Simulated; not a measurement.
**SnO2 (P4_2/mnm):S_O, thermodynamic levels from a 72-atom cell**

Charge states of S_O in SnO2 (P4_2/mnm), set against the band edges. Model: a cell of 72 host atoms with 1 O taken out and 1 S put in.

Calculated with an electronic-structure code; place-levels on r2SCAN runs: charge-transition levels and formation energies with image-charge correction and potential alignment at the atomic sites; PAW set soft_1.

Experimental background.

“Effect of Cu F Co-doping on the Properties of AgSnO2 Contact” (2019, pmc:6679235) quotes from earlier work for SnO2, rutile (undoped SnO2, literature value): band gap (band gap of intrinsic SnO2, quoted experimental value) 3.6 eV [Literature value cited in passing in the theory part; measurement method, temperature and …].

This is a report of a sequence of runs, with most program output left out.

**1. Set-up**

The cell holds 72 atoms: 24 Sn, 47 O and 1 S. Its edges and angles: a = 9.516 Å, b = 9.516 Å, c = 9.602 Å, α = 90.0°, β = 90.0°, γ = 90.0°. It derives from SnO2 (space group P4_2/mnm). Nearest the centre at fractional (0.403, 0.597, 0.500): S28 at 0.00 Å, Sn25 at 2.06 Å, Sn62 at 2.07 Å, Sn68 at 2.07 Å, O45 at 2.61 Å, O65 at 2.92 Å, O71 at 2.92 Å, O30 at 2.92 Å.

Screening for the image-charge correction: ε∞ = (4.60, 4.60, 4.91), ε0 = (13.48, 13.48, 10.42), from a response run on this crystal (DFPT, PBEsol) at that run's own cell.

The cell's shortest repeat is 9.5 Å.

**2. Charge states**

A transition level is the Fermi level at which two charge states cost the same, so each charge needs its own total energy, at its own relaxed structure.

Random displacements of about 0.05 Å break the site symmetry at the start, so that the relaxation can reach a distorted minimum if there is one. Forces are taken at one point at (¼, ¼, ¼). The cell holds 1 electron more than the neutral one, with a uniform background that keeps it neutral on the whole. The electron count is odd, so at least one spin is unpaired; this run locks the moment at 1 μB.

The sampling was tested on the host first: at the k-points planned (1x1x1 shifted 0.25 0.25 0.25) its energy lies 0.000 eV an atom from the dense-mesh value, under the bound of 0.02 eV set for this test; that bounds the host's error, not the defect's.

One of the inputs; charge, spin and start change from state to state.

The input, qm1_M1.relax/input.yaml:

```yaml
crystal:
  lattice:
    - [9.51550307, 0.0, 0.0]
    - [0.0, 9.51550307, 0.0]
    - [0.0, 0.0, 9.60204439]
  atoms:
    - { symbol: Sn, position: [0.25, 0.25, 0.16666667] }
    - { symbol: Sn, position: [0.0, 0.0, 0.0] }
[... 4 atom lines left out ...]
    - { symbol: Sn, position: [0.25, 0.25, 0.5] }
[... 1 atom line left out ...]
    - { symbol: O, position: [0.09702862, 0.40297138, 0.5] }
[... 2 atom lines left out ...]
    - { symbol: O, position: [0.34702862, 0.34702862, 0.33333333] }
[... 5 atom lines left out ...]
    - { symbol: O, position: [0.34702862, 0.34702862, 0.66666667] }
    - { symbol: Sn, position: [0.25, 0.75, 0.16666667] }
[... 2 atom lines left out ...]
    - { symbol: O, position: [0.40297138, 0.59702862, 0.16666667] }
[... 2 atom lines left out ...]
    - { symbol: Sn, position: [0.25, 0.75, 0.5] }
[... 2 atom lines left out ...]
    - { symbol: S, position: [0.40297138, 0.59702862, 0.5] }
    - { symbol: O, position: [0.15297138, 0.65297138, 0.33333333] }
    - { symbol: O, position: [0.34702862, 0.84702862, 0.33333333] }
[... 3 atom lines left out ...]
    - { symbol: O, position: [0.40297138, 0.59702862, 0.83333333] }
    - { symbol: O, position: [0.15297138, 0.65297138, 0.66666667] }
    - { symbol: O, position: [0.34702862, 0.84702862, 0.66666667] }
[... 8 atom lines left out ...]
    - { symbol: O, position: [0.59702862, 0.40297138, 0.5] }
[... 15 atom lines left out ...]
    - { symbol: Sn, position: [0.75, 0.75, 0.5] }
    - { symbol: Sn, position: [0.5, 0.5, 0.33333333] }
    - { symbol: O, position: [0.59702862, 0.90297138, 0.5] }
[... 1 atom line left out ...]
    - { symbol: O, position: [0.65297138, 0.65297138, 0.33333333] }
[... 2 atom lines left out ...]
    - { symbol: Sn, position: [0.5, 0.5, 0.66666667] }
[... 2 atom lines left out ...]
    - { symbol: O, position: [0.65297138, 0.65297138, 0.66666667] }
    - { symbol: O, position: [0.84702862, 0.84702862, 0.66666667] }
  host:
    repeats: [2, 2, 3]
    atoms:
      - { symbol: Sn, position: [0.5, 0.5, 0.5] }
      - { symbol: Sn, position: [0.0, 0.0, 0.0] }
      - { symbol: O, position: [0.19405723, 0.80594277, 0.5] }
      - { symbol: O, position: [0.80594277, 0.19405723, 0.5] }
      - { symbol: O, position: [0.30594277, 0.30594277, 0.0] }
      - { symbol: O, position: [0.69405723, 0.69405723, 0.0] }
total_charge: -1
basis:
  ecutwfc: 500
  xc_grid: 2
hamiltonian:
  xc: r2scan
  pseudopotentials: { kind: paw, paw: { folder: soft_1 } }
kpoints:
  mp_grid: { grid: [1, 1, 1], shift: [0.25, 0.25, 0.25] }
magnetization:
  spin_polarized: true
  initial_magnetization: 1
  spin_locking: { lock_magnetization: hard }
scf:
  occupations: { method: fixed }
  max_iter: 80
output:
  forces: true
  charged_corrections:
    epsilon: [4.6, 4.6, 4.91]
    static_epsilon: [13.48, 13.48, 10.42]
    defect_position: [0.402971, 0.597029, 0.5]
relax:
  f_tol: 0.02
  max_steps: 80
  random_displacement: { amplitude: 0.05, seed: 6217 }
checkpoint:
  write: "../qm1_M1.relax.run"
  compress: false
  write_wavefunctions: true
  write_every: 100000
```

On the command line:

```
$ dft run input.yaml --threads 4 --pin off --max-ram 15073MiB --backend cpu --events-out ev --progress --plain --runs-dir out
```

Defect states can disperse in a cell of this size, so the energy is taken again at a 2×2×2 shifted mesh, on the relaxed structure.

The run of this state that the levels use, under r2SCAN:

The input, qm1_M1.point/input.yaml:

```yaml
crystal:
  checkpoint: "../qm1_M1.relax.run"
  host: checkpoint
total_charge: -1
basis:
  ecutwfc: 500
  xc_grid: 2
hamiltonian:
  xc: r2scan
  pseudopotentials: { kind: paw, paw: { folder: soft_1 } }
kpoints:
  mp_grid: { grid: [2, 2, 2], shift: [0.5, 0.5, 0.5] }
magnetization:
  spin_polarized: true
  initial_magnetization: 1
  spin_locking: { lock_magnetization: hard }
scf:
  occupations: { method: fermi_dirac, width: 0.01 }
  max_iter: 80
output:
  forces: true
  eigenvalues: true
  charged_corrections:
    epsilon: [4.6, 4.6, 4.91]
    static_epsilon: [13.48, 13.48, 10.42]
    defect_position: [0.402971, 0.597029, 0.5]
  eigenstates: { localisation: true }
  populations: true
  efg: {}
  band_densities: [{ bands: [v1, v1] }, { bands: [c1, c1] }]
  write_density: true
  write_potential: true
  volumetric_format: npy
  elf: true
checkpoint:
  read: "../qm1_M1.relax.run"
  write: "../qm1_M1.point.run"
  compress: false
  write_wavefunctions: false
  write_every: 100000
```

Relaxations under r2SCAN at one point at (¼, ¼, ¼); times on 4 threads of Arm Neoverse V2, shared host:

```tsv
charge	moment (μB)	occupations	outcome	steps	largest displacement against the far atoms (Å)	time
−1	1	fixed	converged	6	0.42	5.8 min
0	0	fixed	converged	7	0.44	3 min
+1	1	fixed	converged	6	0.37	6.1 min
```

Single points under r2SCAN at a 2×2×2 shifted mesh; times on 4 threads of Arm Neoverse V2, shared host:

```tsv
charge	moment (μB)	occupations	outcome	time
−1	1	fermi-dirac	converged	6.2 min
0	0	fermi-dirac	converged	2.2 min
+1	1	fermi-dirac	converged	5.2 min
```

Distances (Å) from S28 to the nearest atoms after relaxation with r2SCAN:

```tsv
charge	moment (μB)	1.	2.	3.	4.	5.	6.
−1	1	Sn 2.31	Sn 2.34	Sn 2.34	O 2.81	O 2.83	O 2.84
0	0	Sn 2.31	Sn 2.34	Sn 2.34	O 2.81	O 2.82	O 2.82
+1	1	Sn 2.33	Sn 2.38	Sn 2.38	O 2.77	O 2.91	O 2.91
```

**3. Placing the levels, r2SCAN**

A charged cell interacts with its images and the background, and its potential has another zero than the host's. place-levels removes the first by a point-charge model, screened by the static dielectric constant since the ions have relaxed around the charge, and the second by comparing potentials at atoms far from the defect.

The host is a run of the defect-free crystal in the same cutoffs, grids and k-points, so that basis and sampling errors cancel in part in the differences. The host is run in a cell of 6 atoms on a matching mesh. Its band edges are searched through the zone by a band path, so the gap is smaller than, or equal to, that on the mesh. Chemical potentials are energies per atom of O (O2 molecule) and S (S12 rings, Pnnm, not the stable S8 form), run with the same functional and cutoff.

The input, levels.point.yaml:

```yaml
host:
  run: host.point.run
states: [qm1_M1.point.run, q0.point.run, qp1_M1.point.run]
geometry_from:
  qm1_M1.point.run: qm1_M1.relax.run
  q0.point.run: q0.relax.run
  qp1_M1.point.run: qp1_M1.relax.run
  host.point.run: host.relax.run
chemical_potentials:
  O:
    energy: -565.989614
    dataset: <sha256 of the dataset>
  S:
    energy: -905.804739
    dataset: "<sha256 of the dataset>"
epsilon: [4.6, 4.6, 4.91]
static_epsilon: [13.48, 13.48, 10.42]
vertical:
  - { from: qm1_M1.point.run, to: qm1_M1.point_neutral.run }
  - { from: qp1_M1.point.run, to: qp1_M1.point_neutral.run }
```

On the command line:

```
$ dft place-levels levels.point.yaml -- --threads 4 --pin off --max-ram 15073MiB
```

Elapsed: 0.3 s, on 4 threads of Arm Neoverse V2, shared host.

Levels between the charges placed, in eV above the valence top:

```tsv
	gap (eV)	(+1/0)	(0/−1)
r2SCAN	1.80	0.28	1.81
```

Corrections by state:

```tsv
charge	moment (μB)	image terms and alignment (eV)	band filling (eV)	ε used	over the lowest of its charge, as the program ranks them, band filling apart (eV)
+1	1.0	0.325	-	principal values (10.42, 13.48, 13.48)	0.000
0	0.0	0.000	-	-	0.000
−1	1.0	-0.090	-1.192	principal values (10.42, 13.48, 13.48)	0.000
```

The charged structures listed were also run neutral, and place-levels reads from each pair, by the potential or the spins, how wide the charge is by which they differ; that can be the carrier of either run.

```tsv
charge	rms radius (Å)	spread where it is widest against the cell (Å)	wide from (Å)	reading
+1	1.2	0.79	1.65	narrow
−1	7.5	4.59	1.65	wide
```

The neutral runs of these pairs need not share the spin of the lowest neutral state, and very wide values only mean spread over the cell.

From the program's caveats on the states, each cut to its opening words:

- charge +1 (1 μB): its displacements don't fall off away from the defect: farther atoms stand 0.06 Å off the host's places
- charge +1 (1 μB), −1 (1 μB): flagged: stability check not made
- charge 0: its displacements don't fall off away from the defect: farther atoms stand 0.043 Å off the host's places
- charge −1 (1 μB): it parts from the run at its places by a charge that spreads by about 4.6 Å along one vector (1.6 Å or more is wide), by its potential at epsilon [4.6, 4.6, [...]
- charge −1 (1 μB): a band-filling correction moves a carrier to the host's band edge, which changes its energy by -1.192 eV
- charge −1 (1 μB): its displacements don't fall off away from the defect: farther atoms stand 0.045 Å off the host's places

The host's formation energy from the elements is -1.867 eV per atom; it sets how far the chemical potentials can move.

Limit set by the element alone; other compounds of these elements are not counted. Chemical potentials from the elements' reference states: O 0.00 eV, Sn -5.60 eV, S 0.00 eV. Formation energies (O-rich), with the Fermi level at the valence top and at the conduction bottom (gap 1.80 eV):

```tsv
charge	at valence top (eV)	at conduction bottom (eV)	correction included (eV)
+1	4.17	5.96	0.32
0	4.44	4.44	0.00
−1	6.25	4.46	-1.28
```

Fermi level (eV), lowest formation energy (eV) and a bar from the least value:
```
     0.00       4.17 
     0.16       4.33 ##################
     0.33       4.44 ##############################
     0.49       4.44 ##############################
     0.65       4.44 ##############################
     0.82       4.44 ##############################
     0.98       4.44 ##############################
     1.14       4.44 ##############################
     1.31       4.44 ##############################
     1.47       4.44 ##############################
     1.63       4.44 ##############################
     1.80       4.44 ##############################
```

Limit set by the element alone; other compounds of these elements are not counted. Chemical potentials from the elements' reference states: Sn 0.00 eV, O -2.80 eV, S 0.00 eV. Formation energy by charge state (Sn-rich; gap 1.80 eV):

```tsv
charge	at valence top (eV)	at conduction bottom (eV)	correction included (eV)
+1	1.37	3.16	0.32
0	1.64	1.64	0.00
−1	3.45	1.66	-1.28
```

```csv
Fermi level (eV),lowest formation energy (eV)
0.00,1.37
0.16,1.53
0.33,1.64
0.49,1.64
0.65,1.64
0.82,1.64
0.98,1.64
1.14,1.64
1.31,1.64
1.47,1.64
1.63,1.64
1.80,1.64
```

**4. The same at the relaxations' own k-points**

The relaxations' own energies give the levels at their sampling, for comparison.

The input, levels.relax_mesh.yaml:

```yaml
host:
  run: host.relax.run
states: [qm1_M1.relax.run, q0.relax.run, qp1_M1.relax.run]
chemical_potentials:
  O:
    energy: -565.989614
    dataset: <sha256 of the dataset>
  S:
    energy: -905.804739
    dataset: "<sha256 of the dataset>"
```

On the command line:

```
$ dft place-levels levels.relax_mesh.yaml -- --threads 4 --pin off --max-ram 15073MiB
```

Run time: 0.1 s. Hardware: 4 threads.

Levels between neighbouring charges, in eV above the valence top:

```tsv
	gap (eV)	(+1/0)	(0/−1)
one point at (¼, ¼, ¼)	1.80	0.27	1.81
a 2×2×2 shifted mesh	1.80	0.28	1.81
```

Going from one point at (¼, ¼, ¼) to a 2×2×2 shifted mesh moves the levels that carry no band-filling term by up to 0.00 eV and formation energies against the elements by up to 0.00 eV; band-filling terms, which differ between samplings, are in these energies.

**5. Outcome**

* gap of the host: 1.80 eV (r2SCAN)
* level (plus 1/0): 0.28 eV above the valence top
* level (0/minus 1): 1.81 eV above the valence top, past the conduction bottom (3.00 eV above the valence top without the band-filling term)
* lowest of the charges placed, just above the valence top (0.02 eV): +1
* lowest of the charges placed, just below the conduction bottom (0.02 eV): 0
* lowest formation energy at mid-gap of the charges run, O-rich: 4.44 eV
* lowest formation energy at mid-gap of the charges run, Sn-rich: 1.64 eV

Of the charges placed (−1, 0 and +1), the lowest changes at 0.28 eV (+1/0) above the valence top, in a gap of 1.80 eV. (+1/0) lies nearer to a band edge than the share of the finite-size correction in it (0.32 eV), and that correction holds for a localised charge alone. Charges above +1 were not placed, so these runs say nothing of levels that involve them. States placed: +1 at 1 μB; 0 at 0 μB; −1 at 1 μB. Other spin states or structures, where not listed, weren't placed. The program finds carriers beyond a band edge of the host and adds a band-filling term at charge −1 (-1.19 eV); steps to such a charge show no bound level, and a defect level inside a band would be read the same way. S is taken at its element; compounds, which aren't counted here, bound the chemical potentials and would shift these formation energies. Going from one point at (¼, ¼, ¼) to a 2×2×2 shifted mesh moves the levels that carry no band-filling term by up to 0.00 eV and formation energies against the elements by up to 0.00 eV; band-filling terms, which differ between samplings, are in these energies. What this leaves open: r2SCAN makes the gap too small and tends to spread out bound carriers; where a gas molecule sets a chemical potential or the host's formation energy, its binding is uncorrected; spin–orbit coupling, which can matter with heavy atoms, is left out.

Comparison with the measured values:

| quantity | measured | r2SCAN |
| --- | --- | --- |
| band gap (least gap of the host) (eV) | 3.6 | 1.80 (-1.80 eV) |

Measured values from pmc:6679235 (2019).

**Verdict.** The band gap is off by -1.80 eV. Local and semilocal functionals usually give gaps below the measured ones. Spin-orbit coupling, left out here, can change the gap with such heavy elements. Zero-point and thermal motion shift the measured gap.

[Logs are printed without paths, hosts, clocks, repeated set-up lines and the standing remarks that a program may print on its own settings, such as how far it seeks lower states.]

[Hosts, paths, dates, database ids (printed as entryN), source tags and the programs' standing remarks are cut or masked in the printed files.]

[Where a table of states has a column of steps, it counts the stored structures, which are thinned; the runs took as many ionic steps or more.]

[A defect's name tells the site on which it was built; relaxed atoms can leave that site.]

[For some hosts the program warned that the k-mesh of the response run may be too coarse for force constants and the static dielectric constant; such warnings are not shown here.]
